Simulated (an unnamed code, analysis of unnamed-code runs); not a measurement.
## V_Sr (0) in a 56-atom cell of SrAl2S4 (Cccm)

How does the lattice of SrAl2S4 (Cccm) respond to V_Sr at charge 0, and which states lie at the filling edge? The model is a cell of 56 host atoms with 1 Sr taken out.

Program: the unnamed code. Level of theory: plane-wave PAW DFT, PBEsol; relaxation and single points of a defect supercell. Results are calculated unless marked as measured.

### Step 1. The structure

The cell holds 55 atoms: 7 Sr, 16 Al and 32 S. Its edges and angles: a = 14.695 Å, b = 11.978 Å, c = 11.937 Å, α = 75.8°, β = 52.2°, γ = 52.0°. It derives from SrAl2S4 (space group Cccm). Nearest the centre at fractional (0.875, 0.375, 0.125): S30 at 3.07 Å, S26 at 3.07 Å, S34 at 3.07 Å, S37 at 3.07 Å, S46 at 3.11 Å, S42 at 3.11 Å, S43 at 3.11 Å, S44 at 3.11 Å.

The host's dielectric constants go in as inputs: (5.15, 4.65, 4.64) for the electrons alone, (9.32, 8.46, 7.92) with the ions, from a response run on this crystal (DFPT, PBEsol) at that run's own cell.

The cell's shortest repeat is 11.8 Å.

The run is spin-polarised, with the moment locked to 2 μB.

### Step 2. Geometry, PBEsol

Each atom starts 0.05 Å or so off its site in a random direction: a symmetric start keeps its symmetry, and would miss off-centre moves and Jahn–Teller distortions. Forces are taken at the zone centre alone. The moment is locked at 2 μB to get this spin state; other moments, where tried, are runs of their own.

File q0_M2.relax_smeared/input.yaml:

```yaml
crystal:
  lattice:
    - [0.0, 10.36681709, 10.41477452]
    - [5.91708563, 0.0, 10.41477452]
    - [5.91708563, 10.36681709, 0.0]
  atoms:
    - { symbol: Sr, position: [0.375, 0.875, 0.125] }
    - { symbol: Sr, position: [0.375, 0.875, 0.625] }
    - { symbol: Sr, position: [0.875, 0.375, 0.125] }
    - { symbol: Sr, position: [0.875, 0.375, 0.625] }
    - { symbol: Sr, position: [0.125, 0.625, 0.375] }
    - { symbol: Sr, position: [0.125, 0.625, 0.875] }
    - { symbol: Sr, position: [0.625, 0.125, 0.375] }
    - { symbol: Sr, position: [0.625, 0.125, 0.875] }
    - { symbol: Al, position: [0.11860939, 0.88139061, 0.11981368] }
    - { symbol: Al, position: [0.11860939, 0.88139061, 0.61981368] }
    - { symbol: Al, position: [0.61860939, 0.38139061, 0.11981368] }
    - { symbol: Al, position: [0.61860939, 0.38139061, 0.61981368] }
    - { symbol: Al, position: [0.38139061, 0.61860939, 0.38018632] }
    - { symbol: Al, position: [0.38139061, 0.61860939, 0.88018632] }
    - { symbol: Al, position: [0.88139061, 0.11860939, 0.38018632] }
    - { symbol: Al, position: [0.88139061, 0.11860939, 0.88018632] }
    - { symbol: Al, position: [0.36981368, 0.13018632, 0.36860939] }
    - { symbol: Al, position: [0.36981368, 0.13018632, 0.86860939] }
    - { symbol: Al, position: [0.86981368, 0.63018632, 0.36860939] }
    - { symbol: Al, position: [0.86981368, 0.63018632, 0.86860939] }
    - { symbol: Al, position: [0.13018632, 0.36981368, 0.13139061] }
    - { symbol: Al, position: [0.13018632, 0.36981368, 0.63139061] }
    - { symbol: Al, position: [0.63018632, 0.86981368, 0.13139061] }
    - { symbol: Al, position: [0.63018632, 0.86981368, 0.63139061] }
    - { symbol: S, position: [0.32363615, 0.67636385, 0.09106717] }
    - { symbol: S, position: [0.32363615, 0.67636385, 0.59106717] }
    - { symbol: S, position: [0.82363615, 0.17636385, 0.09106717] }
    - { symbol: S, position: [0.82363615, 0.17636385, 0.59106717] }
    - { symbol: S, position: [0.17636385, 0.82363615, 0.40893283] }
    - { symbol: S, position: [0.17636385, 0.82363615, 0.90893283] }
    - { symbol: S, position: [0.67636385, 0.32363615, 0.40893283] }
    - { symbol: S, position: [0.67636385, 0.32363615, 0.90893283] }
    - { symbol: S, position: [0.34106717, 0.15893283, 0.07363615] }
    - { symbol: S, position: [0.34106717, 0.15893283, 0.57363615] }
    - { symbol: S, position: [0.84106717, 0.65893283, 0.07363615] }
    - { symbol: S, position: [0.84106717, 0.65893283, 0.57363615] }
    - { symbol: S, position: [0.15893283, 0.34106717, 0.42636385] }
    - { symbol: S, position: [0.15893283, 0.34106717, 0.92636385] }
    - { symbol: S, position: [0.65893283, 0.84106717, 0.42636385] }
    - { symbol: S, position: [0.65893283, 0.84106717, 0.92636385] }
    - { symbol: S, position: [0.41743096, 0.91743096, 0.33256904] }
    - { symbol: S, position: [0.41743096, 0.91743096, 0.83256904] }
    - { symbol: S, position: [0.91743096, 0.41743096, 0.33256904] }
    - { symbol: S, position: [0.91743096, 0.41743096, 0.83256904] }
    - { symbol: S, position: [0.08256904, 0.08256904, 0.16743096] }
    - { symbol: S, position: [0.08256904, 0.08256904, 0.66743096] }
    - { symbol: S, position: [0.58256904, 0.58256904, 0.16743096] }
    - { symbol: S, position: [0.58256904, 0.58256904, 0.66743096] }
    - { symbol: S, position: [0.08256904, 0.58256904, 0.16743096] }
    - { symbol: S, position: [0.08256904, 0.58256904, 0.66743096] }
    - { symbol: S, position: [0.58256904, 0.08256904, 0.16743096] }
    - { symbol: S, position: [0.58256904, 0.08256904, 0.66743096] }
    - { symbol: S, position: [0.41743096, 0.41743096, 0.33256904] }
    - { symbol: S, position: [0.41743096, 0.41743096, 0.83256904] }
    - { symbol: S, position: [0.91743096, 0.91743096, 0.33256904] }
    - { symbol: S, position: [0.91743096, 0.91743096, 0.83256904] }
  supercell: [1, 1, 1]
  defects: [{ vacancy: 2 }]
basis:
  ecutwfc: 420
  xc_grid: 2
hamiltonian:
  xc: pbesol
kpoints:
  mp_grid: { grid: [1, 1, 1] }
magnetization:
  spin_polarized: true
  initial_magnetization: 2
  spin_locking: { lock_magnetization: hard }
scf:
  occupations: { method: fermi_dirac, width: 0.01 }
  max_iter: 100
output:
  forces: true
  charged_corrections: { epsilon: [5.15, 4.65, 4.64], static_epsilon: [9.32, 8.46, 7.92] }
relax:
  f_tol: 0.01
  max_steps: 80
  random_displacement: { amplitude: 0.05, seed: 7223 }
checkpoint:
  write: "../q0_M2.relax_smeared.run"
  compress: false
  write_wavefunctions: true
  write_every: 100000
```

Launch:

```bash
> dft run input.yaml --threads 4 --pin off --max-ram 7536MiB --backend cpu --events-out ev --progress --plain --runs-dir out
```

Numbers of over 12 decimals in the logs are rounded to 6 here.

The program printed:

```text
[... repeated set-up lines and file paths are left out, and long positions are rounded to six places ...]
Engine: dft, aarch64-unknown-linux-gnu
Pseudopotentials: kind: paw
Pseudopotential: Sr, paw, valence charge 10, recommended cutoff 420 eV (normal), Sr.paw
Pseudopotential: Al, paw, valence charge 3, recommended cutoff 420 eV (normal), Al.paw
Pseudopotential: S, paw, valence charge 6, recommended cutoff 420 eV (normal), S.paw
Functional definition: PBEsol
  exchange = pbesol_x
  correlation = pbesol_c
Crystal: 55 atoms, lattice volume = 1277.713 Å³
Basis set: ecut = 420 eV, 24919 PW (Γ), exchange–correlation on 200×162×160 points (8 copies of the dense FFT grid, shifted against one another)
Bands: 211, of which v1, the nominal top of the filled ones, is band 155 counted from 1 (154 counted from 0)
Symmetry: 1 space group operations
k-points: 1
Non-local potential: Sr, projectors of the file, l = 0: 3, l = 1: 2, l = 2: 2
Non-local potential: Al, projectors of the file, l = 0: 2, l = 1: 2, l = 2: 1
Non-local potential: S, projectors of the file, l = 0: 2, l = 1: 2, l = 2: 2
PAW form: soft (Blöchl's): semilocal exchange-correlation on the pseudo side does not see the compensation charge
PAW frozen core: Sr, regenerated for the run's functional, and the local potential with it (the file was generated under x = pbe(κ = 0.804, μ = 0.219515), c = pbe(β = 0.066725))
PAW frozen core: Al, regenerated for the run's functional, and the local potential with it (the file was generated under x = pbe(κ = 0.804, μ = 0.219515), c = pbe(β = 0.066725))
PAW frozen core: S, regenerated for the run's functional, and the local potential with it (the file was generated under x = pbe(κ = 0.804, μ = 0.219515), c = pbe(β = 0.066725))
PAW one-centre angular grid: Sr, 110 points (default); XC on 64 Gauss nodes
PAW one-centre angular grid: Al, 110 points (default); XC on 64 Gauss nodes
PAW one-centre angular grid: S, 110 points (default); XC on 64 Gauss nodes
Initial density: superposition of atomic densities (chi_scale 0.1, normalization cell, long waves kept (reshape's long-wave potential 0.25 eV rms))
Starting moments: Σ|m| = 2 μB on 55 of 55 sites
Initial wavefunctions: pseudopotential atomic-orbital guess
Functional: x = pbesol(κ = 0.804, μ = 0.123457), c = pbesol(β = 0.046)
SCF iter   1: F=—  HF=-61241.262384 eV  |F-HF|=—  |Δ(HF+E_count)|=         —  Δρ=1.96e-2 (↑1.86e-2 ↓1.96e-2)  dr2=3.78e1  dr2_m=8.73e-2  M=2.000 μB ∫|m|=2.015 μB  β_m=0.30  ethr=3.10e-3  ⟨swp⟩=9.0  Hψ=2492  notcnv=0  defer=56
preconditioner: auto → Resta (q_TF=auto, 2.155 Å⁻¹)  ε∞=4.3  [insulator: Δε(μ)=0.094 eV  Ē_g=9.132 eV  σ=0.010 eV  W_gap=0.98  n_scr=192 (ndim 8)  ℏωp=16.6 eV  f_vac=0.010  D(μ)=1.81/eV (n_scr^D=0)  ε∞_Penn≈4.3]
spin=Collinear: Resta preconditioning applied to the charge; magnetization (m = ρ↑ − ρ↓) channel mixes plain (no charge-response kernel on spin).
SCF iter   2: F=—  HF=-61234.653038 eV  |F-HF|=—  |Δ(HF+E_count)|=    6.61e0  Δρ=1.36e-2 (↑1.32e-2 ↓1.36e-2)  dr2=1.75e1  dr2_m=3.70e-2  M=2.000 μB ∫|m|=2.020 μB  β_m=0.61  ethr=3.10e-3  ⟨swp⟩=4.0  Hψ=817  notcnv=0  defer=94
SCF iter   3: F=—  HF=-61229.030560 eV  |F-HF|=—  |Δ(HF+E_count)|=    5.62e0  Δρ=7.99e-3 (↑3.06e-3 ↓7.99e-3)  dr2=3.95e0  dr2_m=1.37e-1  M=2.000 μB ∫|m|=2.155 μB  β_m=0.57  ethr=3.10e-3  ⟨swp⟩=4.0  Hψ=1158  notcnv=0  defer=102
SCF iter   4: F=—  HF=-61228.663424 eV  |F-HF|=—  |Δ(HF+E_count)|=   3.67e-1  Δρ=3.98e-3 (↑1.92e-3 ↓3.98e-3)  dr2=8.49e-1  dr2_m=3.23e-2  M=2.000 μB ∫|m|=2.138 μB  β_m=0.59  ethr=1.28e-3  ⟨swp⟩=3.5  Hψ=427  notcnv=0  defer=102
SCF iter   5: F=—  HF=-61228.640986 eV  |F-HF|=—  |Δ(HF+E_count)|=   2.24e-2  Δρ=2.73e-3 (↑1.07e-3 ↓2.73e-3)  dr2=4.00e-1  dr2_m=1.58e-2  M=2.000 μB ∫|m|=2.141 μB  β_m=0.53  ethr=2.74e-4  ⟨swp⟩=3.5  Hψ=485  notcnv=0  defer=102
SCF iter   6: F=—  HF=-61228.628629 eV  |F-HF|=—  |Δ(HF+E_count)|=   1.24e-2  Δρ=9.78e-4 (↑5.19e-4 ↓9.78e-4)  dr2=6.46e-2  dr2_m=1.76e-3  M=2.000 μB ∫|m|=2.144 μB  β_m=0.57  ethr=1.29e-4  ⟨swp⟩=4.0  Hψ=439  notcnv=0  defer=102
SCF iter   7: F=—  HF=-61228.636330 eV  |F-HF|=—  |Δ(HF+E_count)|=   7.70e-3  Δρ=4.40e-4 (↑2.67e-4 ↓4.40e-4)  dr2=1.27e-2  dr2_m=3.58e-4  M=2.000 μB ∫|m|=2.147 μB  β_m=0.61  ethr=2.08e-5  ⟨swp⟩=5.0  Hψ=507  notcnv=0  defer=102
SCF iter   8: F=—  HF=-61228.644018 eV  |F-HF|=—  |Δ(HF+E_count)|=   7.69e-3  Δρ=2.13e-4 (↑1.28e-4 ↓2.13e-4)  dr2=3.50e-3  dr2_m=7.78e-5  M=2.000 μB ∫|m|=2.149 μB  β_m=0.71  ethr=4.11e-6  ⟨swp⟩=3.0  Hψ=587  notcnv=0  defer=102
SCF iter   9: F=—  HF=-61228.647756 eV  |F-HF|=—  |Δ(HF+E_count)|=   3.74e-3  Δρ=2.72e-4 (↑6.79e-5 ↓2.72e-4)  dr2=3.86e-3  dr2_m=1.78e-4  M=2.000 μB ∫|m|=2.150 μB  β_m=0.59  ethr=1.13e-6  ⟨swp⟩=3.0  Hψ=530  notcnv=0  defer=102
SCF iter  10: F=—  HF=-61228.648455 eV  |F-HF|=—  |Δ(HF+E_count)|=   6.99e-4  Δρ=7.99e-5 (↑3.89e-5 ↓7.99e-5)  dr2=3.85e-4  dr2_m=1.19e-5  M=2.000 μB ∫|m|=2.150 μB  β_m=0.59  ethr=1.13e-6  ⟨swp⟩=2.0  Hψ=465  notcnv=0  defer=102
SCF iter  11: F=—  HF=-61228.649960 eV  |F-HF|=—  |Δ(HF+E_count)|=   1.51e-3  Δρ=3.18e-5 (↑2.03e-5 ↓3.18e-5)  dr2=6.05e-5  dr2_m=1.82e-6  M=2.000 μB ∫|m|=2.150 μB  β_m=0.68  ethr=1.24e-7  ⟨swp⟩=2.0  Hψ=574  notcnv=0  defer=102
SCF iter  12: F=—  HF=-61228.650082 eV  |F-HF|=—  |Δ(HF+E_count)|=   1.21e-4  Δρ=2.38e-5 (↑9.07e-6 ↓2.38e-5)  dr2=3.68e-5  dr2_m=1.26e-6  M=2.000 μB ∫|m|=2.150 μB  β_m=0.64  ethr=1.95e-8  ⟨swp⟩=2.0  Hψ=614  notcnv=0  defer=102
SCF iter  13: F=—  HF=-61228.650095 eV  |F-HF|=—  |Δ(HF+E_count)|=   1.31e-5  Δρ=9.83e-6 (↑5.26e-6 ↓9.83e-6)  dr2=4.85e-6  dr2_m=2.10e-7  M=2.000 μB ∫|m|=2.150 μB  β_m=0.67  ethr=1.19e-8  ⟨swp⟩=2.0  Hψ=510  notcnv=0  defer=102
SCF iter  14: F=—  HF=-61228.650097 eV  |F-HF|=—  |Δ(HF+E_count)|=   2.18e-6  Δρ=4.41e-6 (↑2.07e-6 ↓4.41e-6)  dr2=1.10e-6  dr2_m=4.24e-8  M=2.000 μB ∫|m|=2.150 μB  β_m=0.65  ethr=8.06e-10  ⟨swp⟩=4.0  Hψ=1052  notcnv=0
SCF iter  15: F=—  HF=-61228.650097 eV  |F-HF|=—  |Δ(HF+E_count)|=   3.58e-7  Δρ=3.31e-6 (↑8.20e-7 ↓3.31e-6)  dr2=6.28e-7  dr2_m=2.70e-8  M=2.000 μB ∫|m|=2.150 μB  β_m=0.55  ethr=3.56e-10  ⟨swp⟩=3.0  Hψ=910  notcnv=0
SCF iter  16: F=-61228.650097 eV  HF=-61228.650097 eV  |F-HF|=1.32e-8  |Δ(HF+E_count)|=   1.35e-8  Δρ=6.74e-7 (↑4.86e-7 ↓6.74e-7)  dr2=2.99e-8  dr2_m=5.60e-10  M=2.000 μB ∫|m|=2.150 μB  ethr=2.02e-10  ⟨swp⟩=3.0  Hψ=675  notcnv=0
SCF 1 converged in 16 iterations: F = -61228.650097 eV  dr2 = 2.99e-8
  greatest PAW one-centre occupation: 0.986 electrons in one spin orbital (limit 2), on the Sr atom at site 0 (counted from 0), in its partial waves of l = 0
relax step   1: F+E_penalty+E_count = -61228.65009747 eV  Δ(F+E_penalty+E_count) = +0.000e0 eV  max|allowed force component| = 1.747e0 eV/Å  Δτ_max = 0.0000 Å  (16 SCF iters, dr2 threshold 2.50e-6 eV, accepted)
[... the SCF cycles and remarks between the steps are left out from here to the last step ...]
relax step   2: F+E_penalty+E_count = -61229.17301438 eV  Δ(F+E_penalty+E_count) = -5.229e-1 eV  max|allowed force component| = 6.977e-1 eV/Å  Δτ_max = 0.1585 Å  (9 SCF iters, dr2 threshold 1.00e-4 eV, accepted)
relax step   3: F+E_penalty+E_count = -61229.39945369 eV  Δ(F+E_penalty+E_count) = -2.264e-1 eV  max|allowed force component| = 5.305e-2 eV/Å  Δτ_max = 0.1251 Å  (10 SCF iters, dr2 threshold 3.04e-5 eV, accepted)
relax step   4: F+E_penalty+E_count = -61229.40734843 eV  Δ(F+E_penalty+E_count) = -7.895e-3 eV  max|allowed force component| = 1.059e-2 eV/Å  Δτ_max = 0.0301 Å  (11 SCF iters, dr2 threshold 1.76e-7 eV, accepted)
SCF iter   1: F=—  HF=-61229.406658 eV  |F-HF|=—  |Δ(HF+E_count)|=         —  Δρ=1.51e-4 (↑9.99e-5 ↓1.51e-4)  dr2=9.06e-4  dr2_m=4.14e-5  M=2.000 μB ∫|m|=2.153 μB  β_m=0.30  ethr=2.13e-6  ⟨swp⟩=7.0  Hψ=1634  notcnv=0  defer=94
SCF iter   2: F=—  HF=-61229.406578 eV  |F-HF|=—  |Δ(HF+E_count)|=   7.94e-5  Δρ=7.67e-5 (↑7.01e-5 ↓7.67e-5)  dr2=2.45e-4  dr2_m=6.15e-6  M=2.000 μB ∫|m|=2.153 μB  β_m=0.42  ethr=2.92e-7  ⟨swp⟩=1.0  Hψ=486  notcnv=0  defer=94
SCF iter   3: F=—  HF=-61229.406550 eV  |F-HF|=—  |Δ(HF+E_count)|=   2.79e-5  Δρ=5.45e-5 (↑3.45e-5 ↓5.45e-5)  dr2=9.95e-5  dr2_m=6.45e-6  M=2.000 μB ∫|m|=2.153 μB  β_m=0.46  ethr=7.92e-8  ⟨swp⟩=3.0  Hψ=648  notcnv=0  defer=94
SCF iter   4: F=—  HF=-61229.407620 eV  |F-HF|=—  |Δ(HF+E_count)|=   1.07e-3  Δρ=1.61e-5 (↑1.03e-5 ↓1.61e-5)  dr2=1.21e-5  dr2_m=5.52e-7  M=2.000 μB ∫|m|=2.153 μB  β_m=0.47  ethr=3.21e-8  ⟨swp⟩=2.0  Hψ=596  notcnv=0  defer=94
SCF iter   5: F=—  HF=-61229.407620 eV  |F-HF|=—  |Δ(HF+E_count)|=   6.10e-8  Δρ=9.32e-6 (↑5.09e-6 ↓9.32e-6)  dr2=4.25e-6  dr2_m=2.17e-7  M=2.000 μB ∫|m|=2.153 μB  β_m=0.48  ethr=3.90e-9  ⟨swp⟩=2.0  Hψ=386  notcnv=0  defer=94
SCF iter   6: F=—  HF=-61229.407620 eV  |F-HF|=—  |Δ(HF+E_count)|=   2.43e-8  Δρ=4.07e-6 (↑2.45e-6 ↓4.07e-6)  dr2=6.70e-7  dr2_m=4.81e-8  M=2.000 μB ∫|m|=2.153 μB  β_m=0.52  ethr=1.37e-9  ⟨swp⟩=1.0  Hψ=328  notcnv=0  defer=94
SCF iter   7: F=—  HF=-61229.407620 eV  |F-HF|=—  |Δ(HF+E_count)|=   7.41e-8  Δρ=2.44e-6 (↑1.14e-6 ↓2.44e-6)  dr2=3.44e-7  dr2_m=1.51e-8  M=2.000 μB ∫|m|=2.153 μB  β_m=0.46  ethr=2.16e-10  ⟨swp⟩=2.5  Hψ=559  notcnv=0  defer=94
iter 8 did not close the SCF: its close was put off for a magnetic moment that had not settled (scf_convergence_deferred on its scf_iter line)
SCF iter   8: F=-61229.407620 eV  HF=-61229.407620 eV  |F-HF|=1.17e-8  |Δ(HF+E_count)|=   3.62e-9  Δρ=7.40e-7 (↑6.45e-7 ↓7.40e-7)  dr2=2.18e-8  dr2_m=1.62e-9  M=2.000 μB ∫|m|=2.153 μB  β_m=0.59  ethr=3.23e-11  ⟨swp⟩=2.0  Hψ=1055  notcnv=0
SCF iter   9: F=-61229.407620 eV  HF=-61229.407620 eV  |F-HF|=2.66e-9  |Δ(HF+E_count)|=   1.53e-8  Δρ=2.44e-7 (↑2.00e-7 ↓2.44e-7)  dr2=3.66e-9  dr2_m=1.58e-10  M=2.000 μB ∫|m|=2.153 μB  ethr=7.02e-12  ⟨swp⟩=1.0  Hψ=1039  notcnv=0
SCF 5 converged in 9 iterations: F = -61229.407620 eV  dr2 = 3.66e-9
relax step   5: F+E_penalty+E_count = -61229.40761977 eV  Δ(F+E_penalty+E_count) = -2.713e-4 eV  max|allowed force component| = 3.969e-3 eV/Å  Δτ_max = 0.0063 Å  (9 SCF iters, accepted)
NSCF: frozen V_eff on 1 k-points
the band table was solved once a step of the walk had ended and its energy, with any forces and stress, was formed, with the checks that follow a solve (2056 applications of the Hamiltonian). They found nothing against the state; [...]
SCF converged after 9 iterations
Stability checked in part: among states of this total moment the steps that led to this state did not find it unstable. No probe was made; neither looks for a lower state of another moment (fixed_total_moment; see scf.lower_state_search)
Magnetization: 2.0000 μB (156.0000 up, 154.0000 down)
Absolute magnetization: 2.1510 μB (∫|ρ↑−ρ↓|, with the PAW one-centre terms)
Spin contamination: 0.0014 ħ² per cell (⟨S²⟩ above its minimum at these occupations)
Per-site moments (μB) at R_I (Å): [(0.00395214, 1.265381), (0.00184476, 1.273171), (0.00394167, 1.265226), [... 52 left out ...]
Free energy (F): -61229.407620 eV
Harris-Foulkes:  -61229.407620 eV  (|F-HF|=2.66e-9)
Internal energy: -61229.403246 eV  (E = F + TS)
E sigma→0 (E₀):  -61229.405433 eV
Entropy (-TS):   -0.004374 eV (-0.080 meV/atom)
Fermi energy:    4.124438 (↑ 5.999430, ↓ 4.124267) eV
--- Per-component energies (eV) ---
  E_band       = -979.013737
  E_kinetic    = 5531.494070
  E_local      = -10101.216426  (includes V_loc(G=0)·N_el)
  E_nonlocal   = 2500.211010
  E_hartree    = 3007.148281
  E_xc         = -4923.657986
  E_vxc        = -4413.199831  (∫ρ·V_xc dr)
  E_paw        = -44482.890286  (= ΣΔE_a)
  E_vpaw       = -510.599082  (= ΣTr[D̂ρ^β])
  E_aug_tail   = 0.000001  (compensation charges beyond the density's cutoff)
  E_ewald      = -12763.720941
  E_core_change = 3.229034  (= ΣΔE_core)
  E_smearing   = -0.004374  (= −TS)
  E_closure    = 0.000000  (closes the sum)
  Σ components = -61229.407620   (vs F -61229.407620, Δ=0.00e0)
--- Forces (eV/Å), atoms counted from 1 ---
  atom   1  Sr     0.00207067    -0.00209085    -0.00008334
  atom   2  Sr     0.00013438    -0.00047595    -0.00047970
  [... 7 atoms left out ...]
  atom  10  Al    -0.00071745    -0.00188010    -0.00045576
  [... 9 atoms left out ...]
  atom  20  Al    -0.00161406     0.00181363     0.00090285
  [... 5 atoms left out ...]
  atom  26  S      0.00065168    -0.00037667     0.00025966
  [... 3 atoms left out ...]
  atom  30  S     -0.00035232     0.00084704    -0.00043440
  [... 3 atoms left out ...]
  atom  34  S     -0.00026364     0.00028432     0.00044602
  [... 2 atoms left out ...]
  atom  37  S      0.00044636    -0.00027593     0.00067653
  [... 4 atoms left out ...]
  atom  42  S     -0.00084526    -0.00097674    -0.00133195
  atom  43  S      0.00057927     0.00097974    -0.00036038
  atom  44  S      0.00039831     0.00057114     0.00094878
  [... 1 atom left out ...]
  atom  46  S     -0.00105877     0.00015627    -0.00098064
  [... 9 atoms left out ...]
  max |Σ_I F_I| component: 1.53e-5 eV/Å
--- Band table (eV) ---
  k-point 0 ↑: bands = ["-29.5708", "-29.5519", "-29.5236", "-29.4289", [... 203 left out ...] "10.2693", "10.3951", "10.4434", "10.4481"]
  k-point 0 ↓: bands = ["-29.5699", "-29.5514", "-29.5230", "-29.4272", [... 203 left out ...] "10.2866", "10.4118", "10.4587", "10.4658"]
--- Relaxed structure (5 steps of the walk, 5 accepted, 0 SCFs on fresh bases) ---
  F+E_penalty+E_count = -61229.40761977 eV   max|allowed force component| = 3.969e-3 eV/Å
  atoms:
    - { symbol: Sr, position: [0.376040, 0.875136, 0.123902] }
    - { symbol: Sr, position: [0.374991, 0.874594, 0.625027] }
    [... 7 atoms left out ...]
    - { symbol: Al, position: [0.626953, 0.380722, 0.119210] }
    [... 9 atoms left out ...]
    - { symbol: Al, position: [0.123169, 0.369085, 0.130715] }
    [... 5 atoms left out ...]
    - { symbol: S, position: [0.827027, 0.171010, 0.090524] }
    [... 3 atoms left out ...]
    - { symbol: S, position: [0.671846, 0.326794, 0.410622] }
    [... 3 atoms left out ...]
    - { symbol: S, position: [0.840456, 0.660662, 0.077056] }
    [... 2 atoms left out ...]
    - { symbol: S, position: [0.160604, 0.339930, 0.921774] }
    [... 4 atoms left out ...]
    - { symbol: S, position: [0.914944, 0.416900, 0.337821] }
    - { symbol: S, position: [0.916805, 0.414434, 0.830227] }
    - { symbol: S, position: [0.087810, 0.079498, 0.164953] }
    [... 1 atom left out ...]
    - { symbol: S, position: [0.580301, 0.587769, 0.166893] }
    [... 9 atoms left out ...]
```

It took 73 s on 4 threads of Arm Neoverse V2, shared host; peak memory 2 GiB.

Step by step:

| step | energy less that of the first step (eV) | largest force component (eV/Å) |
| --- | --- | --- |
| 1 | 0.0000 | 1.7467 |
| 2 | -0.5229 | 0.6977 |
| 3 | -0.7494 | 0.0530 |
| 4 | -0.7573 | 0.0106 |
| 5 | -0.7575 | 0.0040 |

The atoms that moved most (Å, from the sites as typed, ahead of the random displacement, the mean shift of all atoms taken out):

| atom | dx | dy | dz | length |
| --- | --- | --- | --- | --- |
| Al10 | -0.005 | 0.081 | 0.084 | 0.117 |
| Al19 | 0.006 | 0.080 | -0.083 | 0.115 |
| Al20 | -0.006 | -0.079 | -0.077 | 0.110 |
| Al14 | 0.006 | -0.078 | 0.076 | 0.109 |
| S46 | 0.030 | -0.029 | 0.035 | 0.054 |
| S43 | -0.029 | -0.030 | -0.034 | 0.054 |
| S42 | 0.030 | 0.029 | -0.027 | 0.050 |
| S44 | -0.030 | 0.029 | 0.027 | 0.050 |

The largest force component ends at 0.0040 eV/Å, within the tolerance of 0.01 eV/Å. The energy fell by 0.76 eV, counted from the randomly displaced start.

The atoms nearest to the centre after the run:

| atom | distance (Å) |
| --- | --- |
| S37 | 3.086 |
| S34 | 3.090 |
| S30 | 3.092 |
| S26 | 3.100 |
| S42 | 3.141 |
| S46 | 3.141 |
| S43 | 3.143 |
| S44 | 3.146 |

(Continued in part 2 of 2.)

[Logs are printed without paths, hosts, clocks, repeated set-up lines and the standing remarks that a program may print on its own settings, such as how far it seeks lower states.]

[Hosts, paths, dates, database ids (printed as entryN), source tags and the programs' standing remarks are cut or masked in the printed files.]

[A defect's name tells the site on which it was built; relaxed atoms can leave that site.]

[For some hosts the program warned that the k-mesh of the response run may be too coarse for force constants and the static dielectric constant; such warnings are not shown here.]
